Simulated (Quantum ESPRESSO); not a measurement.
# CrPdO2: which magnetic order is lowest

Wanted: the moments of CrPdO2 and the energy of each order that was tried.

Method: PBEsol; plane waves with GBRV 1.5 PBEsol potentials, no spin-orbit coupling, in Quantum ESPRESSO 7.5.

**Measured values to reproduce.**

For PdCrO2, delafossite (NaCl-flux-grown single crystal, zero field, 2 K), “Magnetic structure of the conductive triangular-lattice antiferromagnet PdCrO2” (2014, arxiv:1403.2804) gives, by single-crystal neutron diffraction, magnetic refinement: moment (ordered moment per Cr, 120-degree structure models (3) and (4)) 2.2 μB [model-dependent refined moment; no uncertainty given; coplanar and non-coplanar models …].

Most raw output is cut from this account.

**1. Set-up**

The structure is trigonal, space group R-3m (No. 166). Conventional cell: a = 2.944 Å, b = 2.944 Å, c = 18.058 Å, α = 90.00°, β = 90.00°, γ = 120.00°. Nearest to Cr lie 6 O at 1.97 Å. Pd has 2 O at 2.01 Å nearest. Nearest to O lie 3 Cr at 1.97 Å and 1 Pd at 2.01 Å. Farther neighbours and most contacts between anions are not listed.

The cell comes from Materials Project 2023-11-01, a database of computed structures, and need not be the stable phase.

**2. Run 1 (ferro +)**

The signs are those of the starting moments on the seeded atoms, the atoms that are given a moment.

The input, pw.in:

```
&CONTROL
  calculation = 'scf'
  prefix = 'pwscf'
  outdir = './tmp'
  pseudo_dir = './pseudo'
  disk_io = 'nowf'
/
&SYSTEM
  ibrav = 0
  nat = 4
  ntyp = 3
  ecutwfc = 40
  ecutrho = 280
  nbnd = 31
  occupations = 'smearing'
  smearing = 'fd'
  degauss = 0.00367493
  nspin = 2
  starting_magnetization(1) = 0.2143
  starting_magnetization(2) = 0
  starting_magnetization(3) = 0
/
&ELECTRONS
  conv_thr = 8d-09
  electron_maxstep = 150
  mixing_beta = 0.3
/
ATOMIC_SPECIES
Cr     51.9961 cr_pbesol_v1.5.uspp.F.UPF
Pd    106.4200 pd_pbesol_v1.4.uspp.F.UPF
O      15.9990 o_pbesol_v1.2.uspp.F.UPF
CELL_PARAMETERS angstrom
   1.4720562901    0.8498920953    6.0193976397
  -1.4720562901    0.8498920953    6.0193976397
   0.0000000000   -1.6997841907    6.0193976397
ATOMIC_POSITIONS crystal
Cr      0.5000000000    0.5000000000    0.5000000000
Pd      0.0000000000    0.0000000000    0.0000000000
O       0.8886740900    0.8886740900    0.8886740900
O       0.1113259100    0.1113259100    0.1113259100
K_POINTS automatic
8 8 8 0 0 0
```

On the command line:

```sh
OMP_NUM_THREADS=1 mpirun -n 4 pw.x -nk 4 -in pw.in > pw.out
```

Run time: 2.5 min. Hardware: 4 MPI ranks of Arm Neoverse V2, shared host; peak memory 0.59 GiB.

Spin moment in the atom's sphere by atom:

```
atom  spin moment in the atom's sphere (μB)
 Cr1                                   2.30
 Pd2                                   0.03
  O3                                   0.00
  O4                                   0.00
```

Read from the output:

| Quantity | Value |
| --- | --- |
| smearing term TS | 0.01474 eV |
| magnetization | 2.848 μB |
| absolute magnetization | 2.951 μB |
| final state | ferromagnetic |

**3. Run 2 (antiferro q=(0,1/2,1/2) +−)**

This order needs a doubled cell of 8 atoms. The wavevector q is in fractions of the reciprocal vectors of the crystal's primitive cell, as the cells of these inputs are built from it; moments change sign between cells as cos(2π q·R).

The input, pw.in:

```
&CONTROL
  calculation = 'scf'
  prefix = 'pwscf'
  outdir = './tmp'
  pseudo_dir = './pseudo'
  disk_io = 'nowf'
/
&SYSTEM
  ibrav = 0
  nat = 8
  ntyp = 4
  ecutwfc = 40
  ecutrho = 280
  nbnd = 55
  occupations = 'smearing'
  smearing = 'fd'
  degauss = 0.00367493
  nspin = 2
  starting_magnetization(1) = 0.2143
  starting_magnetization(2) = -0.2143
  starting_magnetization(3) = 0
  starting_magnetization(4) = 0
/
&ELECTRONS
  conv_thr = 1.6d-08
  electron_maxstep = 150
  mixing_beta = 0.3
/
ATOMIC_SPECIES
Cr1    51.9961 cr_pbesol_v1.5.uspp.F.UPF
Cr2    51.9961 cr_pbesol_v1.5.uspp.F.UPF
Pd    106.4200 pd_pbesol_v1.4.uspp.F.UPF
O      15.9990 o_pbesol_v1.2.uspp.F.UPF
CELL_PARAMETERS angstrom
   1.4720562901    0.8498920953    6.0193976397
  -2.9441125802    1.6997841906   12.0387952794
  -1.4720562901   -0.8498920954   12.0387952794
ATOMIC_POSITIONS crystal
Cr1     0.5000000000    0.0000000000    0.5000000000
Cr2     0.5000000000    0.5000000000    0.5000000000
Pd      0.0000000000    0.0000000000    0.0000000000
Pd      0.0000000000    0.5000000000    0.0000000000
O       0.8886740900    0.0000000000    0.8886740900
O       0.8886740900    0.5000000000    0.8886740900
O       0.1113259100    0.0000000000    0.1113259100
O       0.1113259100    0.5000000000    0.1113259100
K_POINTS automatic
8 4 8 0 0 0
```

The job ended after 19 min (4 MPI ranks; peak memory 1.9 GiB).

Residual by cycle:

cycle, log10 residual and a bar from the least value:
```
        1        3.0 ##############################
        3        2.7 ############################
        4        2.5 ###########################
        6        1.4 #####################
        8        1.6 ######################
       10        1.1 ###################
       11        1.3 #####################
       13        0.2 ###############
       15       -0.6 ##########
       17       -1.2 #######
       18       -2.0 ###
       20       -2.5
```

The run was cut off at its time limit.

After 20 cycles the residual stands at 0.0028.

**4. Run 3, typed as antiferro q=(0,0,1/2) +−**

This order needs a doubled cell of 8 atoms.

The input, pw.in:

```
&CONTROL
  calculation = 'scf'
  prefix = 'pwscf'
  outdir = './tmp'
  pseudo_dir = './pseudo'
  disk_io = 'nowf'
/
&SYSTEM
  ibrav = 0
  nat = 8
  ntyp = 4
  ecutwfc = 40
  ecutrho = 280
  nbnd = 55
  occupations = 'smearing'
  smearing = 'fd'
  degauss = 0.00367493
  nspin = 2
  starting_magnetization(1) = 0.2143
  starting_magnetization(2) = -0.2143
  starting_magnetization(3) = 0
  starting_magnetization(4) = 0
/
&ELECTRONS
  conv_thr = 1.6d-08
  electron_maxstep = 150
  mixing_beta = 0.3
/
ATOMIC_SPECIES
Cr1    51.9961 cr_pbesol_v1.5.uspp.F.UPF
Cr2    51.9961 cr_pbesol_v1.5.uspp.F.UPF
Pd    106.4200 pd_pbesol_v1.4.uspp.F.UPF
O      15.9990 o_pbesol_v1.2.uspp.F.UPF
CELL_PARAMETERS angstrom
   1.4720562901    0.8498920953    6.0193976397
  -1.4720562901    0.8498920953    6.0193976397
   0.0000000000   -3.3995683814   12.0387952794
ATOMIC_POSITIONS crystal
Cr1     0.5000000000    0.5000000000    0.2500000000
Cr2     0.5000000000    0.5000000000    0.7500000000
Pd      0.0000000000    0.0000000000    0.0000000000
Pd      0.0000000000    0.0000000000    0.5000000000
O       0.8886740900    0.8886740900    0.4443370450
O       0.8886740900    0.8886740900    0.9443370450
O       0.1113259100    0.1113259100    0.0556629550
O       0.1113259100    0.1113259100    0.5556629550
K_POINTS automatic
8 8 4 0 0 0
```

Elapsed: 9.8 min, on 4 MPI ranks; peak memory 1.3 GiB.

Spin moment in the atom's sphere by atom:

| atom | spin moment in the atom's sphere (μB) |
| --- | --- |
| Cr1 | 2.22 |
| Cr2 | -2.22 |
| Pd3 | 0.00 |
| Pd4 | 0.00 |
| O5 | -0.01 |
| O6 | 0.01 |
| O7 | -0.01 |
| O8 | 0.01 |

Numbers from this step:

```
smearing term TS       : 0.02950 eV
magnetization          : 0 μB
absolute magnetization : 5.703 μB
final state            : antiferromagnetic
```

**5. Run 4 (no spin polarisation)**

The input, pw.in:

```
&CONTROL
  calculation = 'scf'
  prefix = 'pwscf'
  outdir = './tmp'
  pseudo_dir = './pseudo'
  disk_io = 'nowf'
/
&SYSTEM
  ibrav = 0
  nat = 4
  ntyp = 3
  ecutwfc = 40
  ecutrho = 280
  nbnd = 30
  occupations = 'smearing'
  smearing = 'fd'
  degauss = 0.00367493
/
&ELECTRONS
  conv_thr = 8d-09
  electron_maxstep = 150
  mixing_beta = 0.3
/
ATOMIC_SPECIES
Cr     51.9961 cr_pbesol_v1.5.uspp.F.UPF
Pd    106.4200 pd_pbesol_v1.4.uspp.F.UPF
O      15.9990 o_pbesol_v1.2.uspp.F.UPF
CELL_PARAMETERS angstrom
   1.4720562901    0.8498920953    6.0193976397
  -1.4720562901    0.8498920953    6.0193976397
   0.0000000000   -1.6997841907    6.0193976397
ATOMIC_POSITIONS crystal
Cr      0.5000000000    0.5000000000    0.5000000000
Pd      0.0000000000    0.0000000000    0.0000000000
O       0.8886740900    0.8886740900    0.8886740900
O       0.1113259100    0.1113259100    0.1113259100
K_POINTS automatic
8 8 8 0 0 0
```

The job ended after 77 s (4 MPI ranks; peak memory 0.43 GiB).

Numbers from this step:

```
smearing term TS : 0.04542 eV
final state      : non-magnetic (no spin polarisation)
```

**6. The states side by side**

An order is kept where moments of 0.15 μB or more survive with the typed signs; meshes match where a doubled cell samples the same k points as the first cell.

Orders:

```
                   start        final state  typed order kept  energy over the lowest (meV a seeded atom)  largest site moment (μB)  net moment (μB a cell of the first run)  mesh matched  CPU time (s)
                 ferro +      ferromagnetic               yes                                       45.67                       2.3                                    2.848           yes         595.4
antiferro q=(0,0,1/2) +-  antiferromagnetic               yes                                           0                     2.218                                        0           yes          2354
    no spin polarisation       non-magnetic                 -                                       983.9                         0                                        0           yes           309
```

**7. Results**

```
lowest state found      : antiferromagnetic (from antiferro q=(0,0,1/2) +-)
largest site moment     : 2.22 μB
next state with moments : ferromagnetic, 45.7 meV a seeded atom higher
state without moments   : 984 meV a seeded atom higher
```

Forming the moments gains more than four times the spread of the orders, as local moments do. Only these 3 starts were compared; other wavevectors, canted and longer-period orders were not. 1 further start did not converge. A computed site moment is spin alone and hangs on the region that is counted: the program's spheres do not touch and miss the tail of the moment. Measured moments hold any orbital part as well, and belong to the order of the sample, which need not be the order of this run. No Hubbard term acts here. In such compounds local and semilocal functionals without one often delocalise the d electrons, and can shrink or lose moments and miss the size, sign and order of the couplings. The smearing term is large for its width, so states at the Fermi level are partly filled: at this level the cell is a metal or has a gap of a few widths at most.

Comparison with the measured values:

| quantity | measured | in the sphere |
| --- | --- | --- |
| moment (Cr) (μB) | 2.2 | 2.22 (+0.8 %) |

Measured values from arxiv:1403.2804 (2014).

**Verdict.** The moment is off by +0.8 %. No cell relaxation is part of this session.

[Logs and program files are shortened in this print: banners, set-up blocks, solver, clock and traceback lines can be left out without a mark of their own.]

[Logs are printed without paths, hosts, clocks, repeated set-up lines and the standing remarks that a program may print on its own settings, such as how far it seeks lower states.]

[Hosts, paths, dates, database ids (printed as entryN), source tags and the programs' standing remarks are cut or masked in the printed files.]

[Where a cell is said to come from a database of computed structures, the database is the Materials Project.]
